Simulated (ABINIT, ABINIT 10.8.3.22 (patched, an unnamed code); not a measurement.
# Converging GW for RbH (Fm-3m) in ABINIT

What does each rung of G0W0 on RbH (Fm-3m) cost, and what does it buy?

Main program and level: ABINIT 10.8.3.22 (patched build); LDA and many-body steps on it, plane waves.

The database entry behind the starting cell differs from later determinations by our own check (0.1 to 0.3 % short, probably kX units), so it need not match the best structure at ambient conditions.

## Step 1: The structure

Symmetry: Fm-3m, No. 225, cubic system. The conventional cell has a = 6.037 Å, b = 6.037 Å, c = 6.037 Å, α = 90.00°, β = 90.00°, γ = 90.00°. Nearest to Rb lie 6 H at 3.02 Å. H has 6 Rb at 3.02 Å nearest. Farther neighbours are not listed.

The cell and positions come from the Crystallography Open Database and are kept as given unless a step says otherwise.

## Step 2: Empty states on the mesh, 4×4×4 mesh, 141 bands

This step: ABINIT 10.8.3.22 (patched build); DFT, LDA, plane waves, norm-conserving pseudopotentials.

The sums over transitions need many empty states on a uniform mesh; this step solves for them.

The input, run.abi:

```
acell 3*1.0 Angstrom
rprim 
  0.000000000000 3.018500000000 3.018500000000
  3.018500000000 0.000000000000 3.018500000000
  3.018500000000 3.018500000000 0.000000000000
ntypat 2
znucl 37 1
natom 2
typat 1 2
xred 
  0.000000000000 0.000000000000 0.000000000000
  0.500000000000 0.500000000000 0.500000000000
pp_dirpath "pseudos"
pseudos "Rb.upf, H.upf"
ecut 31
ngkpt 4 4 4
nshiftk 1
shiftk 0 0 0
kptopt 1
chksymbreak 0
iscf -2
irdden 1
istwfk *1
nband 141
nbdbuf 12
tolwfr 1e-09
nstep 60
prtvol 0
indata_prefix "in"
outdata_prefix "out"
tmpdata_prefix "tmp"
```

On the command line:

```bash
$ abinit run.abi > log
```

Numbers of over 12 decimals in the logs are rounded to 6 here.

The log of the run:

```text
.Version 10.8.3.22 of ABINIT. v10.8.2 released Aug 2026.

 Symmetries : space group Fm -3 m (#225); Bravais cF (face-center cubic)
[... echo of the input left out ...]
== DATASET  1 ==================================================================
-   mpi_nproc: 1, omp_nthreads: -1 (-1 if OMP is not activated)

--- !DatasetInfo
iteration_state: {dtset: 1, }
dimensions: {natom: 2, nkpt: 8, mband: 141, nsppol: 1, nspinor: 1, nspden: 1, mpw: 3119, }
cutoff_energies: {ecut:  31.0, pawecutdg:  -1.0, }
[...]
3.32764    3.32764    3.34072    3.40098    3.40098    3.40098    3.40188    3.40188
   3.40188    3.40420    3.40420    3.40420    3.40424    3.40424    3.40424    3.40614
   3.40614    3.56729    3.56738    3.60480    3.60480
 prteigrs : prtvol=0 or 1, do not print more k-points.

== END DATASET(S) ==============================================================
================================================================================

 -outvars: echo values of variables after computation  --------
            nband         141
             nkpt           8
          spgroup         225
 [... the other variables as echoed above ...]

 Calculation completed.
```

It took 99 s on 1 MPI rank of Arm Neoverse V1, shared host; peak memory 0.12 GiB.

Numbers from this step:

- gap: 2.536 eV
- k of the valence top: 0.5, 0, 0
- k of the conduction bottom: 0.5, 0, 0
- least direct gap: 2.536 eV
- k points computed: 8
- lowest point of the top converged band, above the valence top: 92.3685 eV

On this mesh the gap is 2.536 eV.

The density comes from a self-consistent run that is not shown.

## Step 3: Screening, 4×4×4 mesh, 20 bands, screening to 62.6 eV

The RPA dielectric matrix is built and inverted for each q.

This step: RPA screening on LDA, plane waves, norm-conserving pseudopotentials.

run.abi: that of step 2 with these lines changed.

```diff
@@ -20,10 +20,11 @@
 chksymbreak 0
-iscf -2
-irdden 1
 istwfk *1
-nband 141
-nbdbuf 12
-tolwfr 1e-09
-nstep 60
-prtvol 0
+occopt 1
+irdwfk 1
+optdriver 3
+nband 20
+ecuteps 2.3
+inclvkb 2
+awtr 1
+symchi 1
 indata_prefix "in"
```

On the command line:

```bash
$ abinit run.abi > log
```

The log of the run:

```text
.Version 10.8.3.22 of ABINIT. v10.8.2 released Aug 2026.

 Symmetries : space group Fm -3 m (#225); Bravais cF (face-center cubic)
[... echo of the input left out ...]
== DATASET  1 ==================================================================
-   mpi_nproc: 1, omp_nthreads: -1 (-1 if OMP is not activated)

--- !DatasetInfo
iteration_state: {dtset: 1, }
dimensions: {natom: 2, nkpt: 8, mband: 20, nsppol: 1, nspinor: 1, nspden: 1, mpw: 3119, }
cutoff_energies: {ecut:  31.0, pawecutdg:  -1.0, }
electrons: {nelect:   1.00000000E+01, charge:   0.00000000E+00, occopt:   1.00000000E+00, tsmear:   1.00000000E-02, }

 SCREENING: Calculation of the susceptibility and dielectric matrices

 Based on a program developped by R.W. Godby, V. Olevano, G. Onida, and L. Reining.
 Incorporated in ABINIT by V. Olevano, G.-M. Rignanese, and M. Torrent.
.Using double precision arithmetic ; gwpc =  8

[... cell and pseudopotentials left out ...]
--------------------------------------------------------------------------------

 ==== K-mesh for the wavefunctions ====
 Number of points in the irreducible wedge :     8
[... list of points left out ...]
 Together with 48 symmetry operations and time-reversal symmetry
 yields    64 points in the full Brillouin Zone.

 ==== Q-mesh for the screening function ====
 Number of points in the irreducible wedge :     8
[... list of points left out ...]
 Together with 48 symmetry operations and time-reversal symmetry
 yields    64 points in the full Brillouin Zone.

 setmesh: FFT mesh size selected  =    25x   25x   25
          total number of points  =        15625

 vcoul_init : cutoff-mode = AUXILIARY_FUNCTION
 q-points for optical limit:   1
     1)      0.000010    0.000020    0.000030

- screening: taking advantage of time-reversal symmetry
- Maximum band index for partially occupied states nbvw = 5
- Remaining bands to be divided among processors   nbcw = 15
- Number of bands treated by each node ~15

 Number of electrons calculated from density =   10.0000; Expected =   10.0000
 average of density, n =  0.026940
 r_s =    2.0694
 omega_plasma =   15.8327 [eV]

 calculating chi0 at frequencies [eV] :
  1    0.000000E+00    0.000000E+00
  2    0.000000E+00    1.583272E+01

--------------------------------------------------------------------------------
  q-point number  1        q = ( 0.000000, 0.000000, 0.000000) [r.l.u.]
--------------------------------------------------------------------------------
[... chi0 elements left out ...]
 For q-point:  0.000010 0.000020 0.000030
  dielectric constant =   2.8902
  dielectric constant without local fields =   3.3045

  Average fulfillment of the sum rule on Im[epsilon] for q-point    1 :     42.64  [%]
[... wings left out ...]
  q-point number  2        q = ( 0.250000, 0.000000, 0.000000) [r.l.u.]
--------------------------------------------------------------------------------
[... chi0 elements left out ...]
  Average fulfillment of the sum rule on Im[epsilon] for q-point    2 :     75.09  [%]

 [... 6 further q-points ...]
```

Elapsed: 4.5 s, on 1 MPI rank; peak memory 0.14 GiB.

This step gave:

| Item | Value |
| --- | --- |
| ε∞ with local fields, on this mesh, along the program's q direction | 2.890 |
| the same without local fields | 3.304 |
| plasma frequency | 15.83 eV |
| plane waves in the screening matrix | 59 |

Local fields lower ε∞ by 13 %.

## Step 4: 20 bands, 62.6 eV

The self-energy is evaluated for the states that the input lists, and the levels follow from it, in one-shot runs by the linearised quasiparticle equation.

This step: G0W0 on LDA, plane waves, norm-conserving pseudopotentials.

run.abi: that of step 3 with these lines changed.

```diff
@@ -23,8 +23,17 @@
 irdwfk 1
-optdriver 3
+optdriver 4
 nband 20
+gwcalctyp 0
+ecutsigx 31
+symsigma 1
+nkptgw 2
+kptgw 
+  0.5000000000 0.0000000000 0.0000000000
+  0.0000000000 0.0000000000 0.0000000000
+bdgw 
+  3 8
+  2 9
 ecuteps 2.3
-inclvkb 2
-awtr 1
-symchi 1
+irdscr 1
+ppmodel 1
 indata_prefix "in"
```

On the command line:

```bash
$ abinit run.abi > log
```

The log of the run:

```text
.Version 10.8.3.22 of ABINIT. v10.8.2 released Aug 2026.

 Symmetries : space group Fm -3 m (#225); Bravais cF (face-center cubic)
[... echo of the input left out ...]
== DATASET  1 ==================================================================
-   mpi_nproc: 1, omp_nthreads: -1 (-1 if OMP is not activated)

--- !DatasetInfo
iteration_state: {dtset: 1, }
dimensions: {natom: 2, nkpt: 8, mband: 20, nsppol: 1, nspinor: 1, nspden: 1, mpw: 3119, }
cutoff_energies: {ecut:  31.0, pawecutdg:  -1.0, }
electrons: {nelect:   1.00000000E+01, charge:   0.00000000E+00, occopt:   1.00000000E+00, tsmear:   1.00000000E-02, }

 SIGMA: Calculation of the GW corrections

 Based on a program developped by R.W. Godby, V. Olevano, G. Onida, and L. Reining.
 Incorporated in ABINIT by V. Olevano, G.-M. Rignanese, and M. Torrent.
.Using double precision arithmetic ; gwpc =  8

[... cell and pseudopotentials left out ...]
--------------------------------------------------------------------------------

 ==== K-mesh for the wavefunctions ====
 Number of points in the irreducible wedge :     8
[... list of points left out ...]
 Together with 48 symmetry operations and time-reversal symmetry
 yields    64 points in the full Brillouin Zone.

 ==== Q-mesh for screening function ====
 Number of points in the irreducible wedge :     8
[... list of points left out ...]
 Together with 48 symmetry operations and time-reversal symmetry
 yields    64 points in the full Brillouin Zone.

 vcoul_init : cutoff-mode = AUXILIARY_FUNCTION
 q-points for optical limit:   1
     1)      0.000010    0.000020    0.000030
 setmesh: FFT mesh size selected  =    45x   45x   45
          total number of points  =        91125

 Number of electrons calculated from density =   10.0000; Expected =   10.0000
 average of density, n =  0.026940
 r_s =    2.0694
 omega_plasma =   15.8327 [eV]

 === KS Band Gaps ===
  >>>> For spin  1
   Minimum direct gap =   2.5356 [eV], located at k-point      :   0.5000  0.0000  0.0000
   Fundamental gap    =   2.5356 [eV], Top of valence bands at :   0.5000  0.0000  0.0000
                                       Bottom of conduction at :   0.5000  0.0000  0.0000
 SIGMA fundamental parameters:
 PLASMON POLE MODEL  1
 number of plane-waves for SigmaX                 3119
 number of plane-waves for SigmaC and W             59
 number of plane-waves for wavefunctions          3119
 number of bands                                    20
 number of independent spin polarizations            1
 number of spinorial components                      1
 number of k-points in IBZ                           8
 number of q-points in IBZ                           8
 number of symmetry operations                      48
 number of k-points in BZ                           64
 number of q-points in BZ                           64
 number of frequencies for dSigma/dE                 9
 frequency step for dSigma/dE [eV]                0.25
 number of omega for Sigma on real axis              0
 max omega for Sigma on real axis  [eV]           0.00
 zcut for avoiding poles [eV]                     0.10

 EPSILON^-1 parameters (SCR file):
 dimension of the eps^-1 matrix on file             59
 dimension of the eps^-1 matrix used                59
 number of plane-waves for wavefunctions          3119
 number of bands                                    20
 number of q-points in IBZ                           8
 number of frequencies                               2
 number of real frequencies                          1
 number of imag frequencies                          1

 matrix elements of self-energy operator (all in [eV])

 Perturbative Calculation

--- !SelfEnergy_ee
iteration_state: {dtset: 1, }
kpoint     : [   0.500,    0.000,    0.000, ]
spin       : 1
KS_gap     :    2.536
QP_gap     :    4.850
Delta_QP_KS:    2.315
data: !SigmaeeData |
     Band     E0 <VxcDFT>   SigX SigC(E0)      Z dSigC/dE  Sig(E)    E-E0       E
        3 -10.629 -15.147 -20.890   3.210   0.786  -0.272 -17.139  -1.992 -12.621
        4 -10.629 -15.147 -20.890   3.210   0.786  -0.272 -17.139  -1.992 -12.621
        5  -0.550 -10.050 -13.445   2.120   0.788  -0.270 -11.054  -1.003  -1.554
        6   1.985  -6.866  -2.799  -2.508   0.841  -0.188  -5.554   1.311   3.297
        7   5.472  -8.410  -3.519  -2.540   0.836  -0.196  -6.445   1.966   7.438
        8   5.472  -8.410  -3.519  -2.540   0.836  -0.196  -6.445   1.966   7.438

--- !SelfEnergy_ee
iteration_state: {dtset: 1, }
kpoint     : [   0.000,    0.000,    0.000, ]
spin       : 1
KS_gap     :    8.543
QP_gap     :   11.246
Delta_QP_KS:    2.703
data: !SigmaeeData |
     Band     E0 <VxcDFT>   SigX SigC(E0)      Z dSigC/dE  Sig(E)    E-E0       E
[...]
7   6.044  -8.470  -3.307  -2.724   0.831  -0.204  -6.444   2.027   8.070
        8   6.044  -8.470  -3.307  -2.724   0.831  -0.204  -6.444   2.027   8.070
        9   6.044  -8.470  -3.307  -2.724   0.831  -0.204  -6.444   2.027   8.070

== END DATASET(S) ==============================================================
================================================================================

 -outvars: echo values of variables after computation  --------
           etotal      0.0000000000E+00
            nband          20
             nkpt           8
          spgroup         225
 [... the other variables as echoed above ...]

 Calculation completed.
```

Run time: 3.6 s. Hardware: 1 MPI rank; peak memory 0.19 GiB.

Numbers from this step:

```yaml
g0w0_gap_on_the_points_computed: 4.851 eV
starting_gap_on_the_mesh: 2.536 eV
k_of_the_valence_top: 0.5, 0, 0
k_of_the_conduction_bottom: 0.5, 0, 0
z_at_the_valence_top: 0.788
z_at_the_conduction_bottom: 0.841
least_direct_g0w0_gap_on_the_computed_points: 4.851 eV
```

The gap on the mesh goes from 2.54 eV to 4.85 eV, a correction of +2.32 eV.

## Step 5: Screening, 4×4×4 mesh, 55 bands, screening to 114.3 eV

This step: RPA screening on LDA, plane waves, norm-conserving pseudopotentials.

run.abi: that of step 4 with these lines changed.

```diff
@@ -23,17 +23,8 @@
 irdwfk 1
-optdriver 4
-nband 20
-gwcalctyp 0
-ecutsigx 31
-symsigma 1
-nkptgw 2
-kptgw 
-  0.5000000000 0.0000000000 0.0000000000
-  0.0000000000 0.0000000000 0.0000000000
-bdgw 
-  3 8
-  2 9
-ecuteps 2.3
-irdscr 1
-ppmodel 1
+optdriver 3
+nband 55
+ecuteps 4.2
+inclvkb 2
+awtr 1
+symchi 1
 indata_prefix "in"
```

On the command line:

```bash
$ abinit run.abi > log
```

The log of the run:

```text
.Version 10.8.3.22 of ABINIT. v10.8.2 released Aug 2026.

 Symmetries : space group Fm -3 m (#225); Bravais cF (face-center cubic)
[... echo of the input left out ...]
== DATASET  1 ==================================================================
-   mpi_nproc: 1, omp_nthreads: -1 (-1 if OMP is not activated)

--- !DatasetInfo
iteration_state: {dtset: 1, }
dimensions: {natom: 2, nkpt: 8, mband: 55, nsppol: 1, nspinor: 1, nspden: 1, mpw: 3119, }
cutoff_energies: {ecut:  31.0, pawecutdg:  -1.0, }
electrons: {nelect:   1.00000000E+01, charge:   0.00000000E+00, occopt:   1.00000000E+00, tsmear:   1.00000000E-02, }

 SCREENING: Calculation of the susceptibility and dielectric matrices

 Based on a program developped by R.W. Godby, V. Olevano, G. Onida, and L. Reining.
 Incorporated in ABINIT by V. Olevano, G.-M. Rignanese, and M. Torrent.
.Using double precision arithmetic ; gwpc =  8

[... cell and pseudopotentials left out ...]
--------------------------------------------------------------------------------

 ==== K-mesh for the wavefunctions ====
 Number of points in the irreducible wedge :     8
[... list of points left out ...]
 Together with 48 symmetry operations and time-reversal symmetry
 yields    64 points in the full Brillouin Zone.

 ==== Q-mesh for the screening function ====
 Number of points in the irreducible wedge :     8
[... list of points left out ...]
 Together with 48 symmetry operations and time-reversal symmetry
 yields    64 points in the full Brillouin Zone.

 setmesh: FFT mesh size selected  =    27x   27x   27
          total number of points  =        19683

 vcoul_init : cutoff-mode = AUXILIARY_FUNCTION
 q-points for optical limit:   1
     1)      0.000010    0.000020    0.000030

- screening: taking advantage of time-reversal symmetry
- Maximum band index for partially occupied states nbvw = 5
- Remaining bands to be divided among processors   nbcw = 50
- Number of bands treated by each node ~50

 Number of electrons calculated from density =   10.0000; Expected =   10.0000
 average of density, n =  0.026940
 r_s =    2.0694
 omega_plasma =   15.8327 [eV]

 calculating chi0 at frequencies [eV] :
  1    0.000000E+00    0.000000E+00
  2    0.000000E+00    1.583272E+01

--------------------------------------------------------------------------------
  q-point number  1        q = ( 0.000000, 0.000000, 0.000000) [r.l.u.]
--------------------------------------------------------------------------------
[... chi0 elements left out ...]
 For q-point:  0.000010 0.000020 0.000030
  dielectric constant =   2.9004
  dielectric constant without local fields =   3.3185

  Average fulfillment of the sum rule on Im[epsilon] for q-point    1 :     75.62  [%]
[... wings left out ...]
  q-point number  2        q = ( 0.250000, 0.000000, 0.000000) [r.l.u.]
--------------------------------------------------------------------------------
[... chi0 elements left out ...]
  Average fulfillment of the sum rule on Im[epsilon] for q-point    2 :     89.61  [%]

 [... 6 further q-points ...]
```

Elapsed: 16 s, on 1 MPI rank; peak memory 0.23 GiB.

This step gave:

```yaml
eps_infinity_with_local_fields_on_this_mesh_along_the_program_s_q_direction: 2.900
the_same_without_local_fields: 3.318
plasma_frequency: 15.83 eV
plane_waves_in_the_screening_matrix: 169
```

(Part 1 of 2 ends here.)

[Paths, hosts, dates, memory and timing lines, banners, echoed tables and standing remarks are left out of the program output.]

[Logs are printed without paths, hosts, clocks, repeated set-up lines and the standing remarks that a program may print on its own settings, such as how far it seeks lower states.]

[Runs of the session that timed out or met a known fault of the program may be left out.]

[Hosts, paths, dates, database ids (printed as entryN), source tags and the programs' standing remarks are cut or masked in the printed files.]

[G0W0 gaps are taken among the corrected bands and points alone; a level outside them can change the order at an edge.]

[Where the unnamed code stands beside ABINIT at settings called matched, ABINIT's density can come from a denser mesh and the files from another edition; pairs whose starting gaps differed by over 0.03 eV were left out, so agreement reads better than it is.]
